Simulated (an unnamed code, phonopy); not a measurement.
# How LiBr (Fm-3m) expands on warming, part 5 of 5

Aim: the lattice, expansion, heat capacity and bulk modulus of LiBr as it warms.

What experiment has found for this phase:
- volume expansion coefficient 149.4 1e-6/K and heat capacity C_P per formula unit 48.9 J/mol/K near room temperature (given in “High-Throughput Prediction of Finite-Temperature Properties using the Quasi-Harmonic Approximation”, 2016, arXiv:1603.06924)
- volume expansion coefficient 146.7 1e-6/K near room temperature (given in “Descriptors for thermal expansion in solids”, 2017, arXiv:1701.03966)

unnamed code; DFT LDA, scalar-relativistic, plane waves, PAW.

So far, principal linear expansion coefficients at 298 K (× 1e-6/K): step 7 (the quasi-harmonic study, cutoff 550 eV, k-mesh 8×8×8) 55.7; step 9 (the quasi-harmonic study, cutoff 487.2 eV, k-mesh 12×12×12) 55.8. Also isothermal bulk modulus at 298 K (GPa): 25.1 in steps 7, 9 and 11.

**12. The series together**

Times are for 4 threads of Arm Neoverse V2, shared host. The series side by side:

```
no.  functional  cutoff (eV)    k-mesh  q-mesh  method  pressure (GPa)  volume expansion coefficient at 298 K (1e-6/K)  C_P at 298 K (J/mol-atom/K)  isothermal bulk modulus at 298 K (GPa)     time  memory (GiB)
  1         lda          550     8×8×8   4×4×4    dfpt               0                                           167.0                        26.11                                   25.07    5 min          0.82
  2         lda        487.2  12×12×12   4×4×4    dfpt               0                                           167.4                        26.11                                   25.05   15 min           1.7
  3         lda        487.2     8×8×8   4×4×4    dfpt               0                                           167.4                        26.11                                   25.05  4.9 min          0.74
```

The runs together, line volume. The expansion coefficient, volume by temperature; values in 1e-6/K:

```
temperature (K)  lda, 550, 8×8×8, 4×4×4, dfpt, 0  lda, 487.2, 12×12×12, 4×4×4, dfpt, 0  lda, 487.2, 8×8×8, 4×4×4, dfpt, 0
              0                                0                                     0                                  0
             25                             11.0                                  11.1                               11.1
             50                             39.5                                  39.5                               39.5
             75                             66.8                                  66.9                               66.9
            100                             88.5                                  88.6                               88.6
            125                              105                                   105                                105
            150                              117                                   117                                117
            175                              127                                   127                                127
            200                              136                                   136                                136
            225                              144                                   144                                144
            250                              151                                   152                                152
            275                              159                                   160                                160
            298                              167                                   167                                167
            300                              168                                   168                                168
            325                              177                                   177                                177
            350                              187                                   187                                187
            375                              199                                   199                                199
            400                              213                                   213                                213
            425                              230                                   230                                230
            450                              251                                   252                                252
            475                              280                                   281                                281
            500                              320                                   323                                323
```

The runs together, line C_P. The heat capacity, C_P by temperature; values in J/mol-atom/K:

```
temperature (K)  lda, 550, 8×8×8, 4×4×4, dfpt, 0  lda, 487.2, 12×12×12, 4×4×4, dfpt, 0  lda, 487.2, 8×8×8, 4×4×4, dfpt, 0
              0                                0                                     0                                  0
             25                             2.47                                  2.47                               2.47
             50                             8.47                                  8.47                               8.47
             75                             13.2                                  13.2                               13.2
            100                             16.7                                  16.7                               16.7
            125                             19.2                                  19.2                               19.2
            150                             20.9                                  20.9                               21.0
            175                             22.3                                  22.3                               22.3
            200                             23.3                                  23.3                               23.3
            225                             24.2                                  24.2                               24.2
            250                             24.9                                  24.9                               24.9
            275                             25.5                                  25.5                               25.5
            298                             26.1                                  26.1                               26.1
            300                             26.1                                  26.2                               26.2
            325                             26.8                                  26.8                               26.8
            350                             27.4                                  27.4                               27.4
            375                             28.1                                  28.1                               28.1
            400                             28.8                                  28.8                               28.8
            425                             29.7                                  29.7                               29.7
            450                             30.8                                  30.8                               30.8
            475                             32.1                                  32.2                               32.2
            500                             34.0                                  34.1                               34.1
```

**13. Quasi-harmonic fit by phonopy**

This step: DFT LDA, scalar-relativistic, plane waves, PAW (phonopy 4.10.0).

The fit gives a volume expansion of 169 × 10⁻⁶/K at 300 K, against 167 at 298 K from the study itself, whose static fit uses more cells.

**14. Summary of results**

| Item | Value |
| --- | --- |
| settings of these figures | LDA, 487.2 eV, k 12×12×12, q 4×4×4 |
| volume expansion coefficient at 298 K | 167.4 1e-6/K |
| C_P at 298 K | 26.11 J/mol-atom/K |
| entropy at 298 K | 37.00 J/mol-atom/K |
| isothermal bulk modulus at 298 K | 25.05 GPa |
| Grüneisen parameter at 298 K | 2.093 |
| volume at 298 K | 19.60 Å³/atom |
| principal linear expansion coefficients at 298 K | 55.79, 55.79, 55.79 1e-6/K |

What this shows: Near room temperature LiBr expands by 167 × 10⁻⁶/K in volume by LDA, with C_P = 26.1 J/(mol K) per mole of atoms and B_T = 25.1 GPa. Between 298.15 and 500 K the bulk modulus falls by 40 % and the Grüneisen parameter grows; in this range the quasi-harmonic approximation, which lacks anharmonicity at fixed volume, tends to overshoot. C_P at room temperature is 105 % of the classical 3R an atom; C_V is 95 %, and the rest is expansion work. A measured volume expansion coefficient near room temperature is 149.4 1e-6/K (arXiv:1603.06924); the calculated 167 1e-6/K differs by +12 %. A measured heat capacity per formula unit near room temperature is 48.9 J/mol/K (arXiv:1603.06924); the calculated 52.2 J/mol/K differs by +7 %. Changing the k-mesh and cutoff moves the volume expansion at 298 K between 167 and 167 × 10⁻⁶/K, while the CPU time spans a factor of 3.1. The PAW files were made for PBE and are used here under another functional, for which the program regenerates the frozen cores. The cell of these runs is 10 % smaller in volume than the database cell; frequencies and all that rests on them shift with it.

[Logs are printed without paths, hosts, clocks, repeated set-up lines and the standing remarks that a program may print on its own settings, such as how far it seeks lower states.]

[Hosts, paths, dates, database ids (printed as entryN), source tags and the programs' standing remarks are cut or masked in the printed files.]

[A step with changed settings may run another functional than the one named; its input shows which.]

[Pressures of single members of a volume series are the stress at the run's cutoff; with an incomplete basis they can lie off −dE/dV of the same runs, and they are not shown converged.]
